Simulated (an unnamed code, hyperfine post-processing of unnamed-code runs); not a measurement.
# From spin density to shift: 7Li in Li3MnPCO7

A spin-polarised calculation (DFT, PBEsol+U, plane-wave PAW, default files (PAW set soft_2), collinear spin, scalar-relativistic; the unnamed code) with all Mn moments parallel (S = 2.5 each) puts a spin density ρ↑ − ρ↓ of 0.007255 e/Å³, counted along the moments, at one Li nucleus (4 Mn through links of 119° (2), 150° (1) and 171° (1)). Take g = 2, spin-only moments and Θ = 0 K (a pure Curie law); γ/2π of 7Li is 16.5483 MHz/T.

**Task.** Find the contact field, the hyperfine constant and the contact shift at 320 K and 250 K, supposing that the crystal is a paramagnet with these local moments at both.

1. A spin density ρ_s carries a moment density μB ρ_s, and the contact field is B_c = (2μ₀/3) μB ρ_s. For 1 e/Å³ that is 7.769 T, so B_c = 0.05636 T.

2. With H = A S·I summed over the ions, A = γB_c/(2πS) = 16.5483 × 0.05636 / 2.5 = 0.373 MHz.

3. In a field B0 the paramagnet reaches only a fraction of saturation, M/M_sat = g μB (S + 1) B0 / [3 k_B (T − Θ)]. At 320 K this is 4.8979e-03 per tesla, or 5.73 % at 11.7 T.

4. The shift is that fraction of B_c over B0, so B0 drops out: δ = 0.05636 × 4.8979e-03 × 10⁶ = 276 ppm at 320 K.

5. At 250 K it scales by (320 − Θ)/(250 − Θ) = 1.280, to 353 ppm.

6. The sign says that the spin at the nucleus is parallel to the Mn moments, as where half-filled orbitals delocalise onto the site. Over this level and the 2 others of the session's ladder with the same moment and an open gap (any hybrids aside), the field runs from 0.0514 to 0.0794 T. Orbital and pseudocontact parts are not included.

The run (unnamed code, SCF and fields at the nuclei, PBEsol+U, spin-polarised, Li3MnPCO7, 26 atoms, k-mesh 4×3×4, cutoff 420 eV) took 59 s on 4 threads of Arm Neoverse V2, shared host.

[Hosts, paths, dates, database ids (printed as entryN), source tags and the programs' standing remarks are cut or masked in the printed files.]
